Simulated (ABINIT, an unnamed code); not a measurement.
An input for ABINIT 10.8.3 (BaZnBO3F (P-6)):

```
acell 3*1.0 Angstrom
rprim 
  5.065789999979 0.000000000005 0.000000000000
  -2.532894999994 4.387102830216 0.000000000000
  0.000000000000 0.000000000000 4.279990000000
ntypat 5
znucl 56 30 5 8 9
natom 7
typat 1 2 3 4 4 4 5
xred 
  0.000000000000 0.000000000000 0.000000000000
  0.333333333333 0.666666666667 0.500000000000
  0.666666666667 0.333333333333 0.500000000000
  0.386200000000 0.313000000000 0.500000000000
  0.926800000000 0.613800000000 0.500000000000
  0.687000000000 0.073200000000 0.500000000000
  0.333333333333 0.666666666667 0.000000000000
pp_dirpath "pseudos"
pseudos "Ba.upf, Zn.upf, B.upf, O.upf, F.upf"
ecut 36
ngkpt 3 3 4
nshiftk 1
shiftk 0 0 0
kptopt 1
chksymbreak 0
istwfk *1
occopt 1
irdwfk 1
optdriver 3
nband 92
ecuteps 4.2
inclvkb 2
awtr 1
symchi 1
indata_prefix "in"
outdata_prefix "out"
tmpdata_prefix "tmp"
```

```sh
OMP_NUM_THREADS=1 mpirun -n 4 abinit run.abi > log
```

Q: How long will it take on 4 MPI ranks of Arm Neoverse V1, shared host, and how much memory?

It took 75 s; on shared hardware allow 38 s to 2.5 min. Peak host memory was 1.2 GiB.

[Paths, hosts, dates, memory and timing lines, banners, echoed tables and standing remarks are left out of the program output.]

[Logs are printed without paths, hosts, clocks, repeated set-up lines and the standing remarks that a program may print on its own settings, such as how far it seeks lower states.]

[Runs of the session that timed out or met a known fault of the program may be left out.]

[Hosts, paths, dates, database ids (printed as entryN), source tags and the programs' standing remarks are cut or masked in the printed files.]

[G0W0 gaps are taken among the corrected bands and points alone; a level outside them can change the order at an edge.]

[Where the unnamed code stands beside ABINIT at settings called matched, ABINIT's density can come from a denser mesh and the files from another edition; pairs whose starting gaps differed by over 0.03 eV were left out, so agreement reads better than it is.]
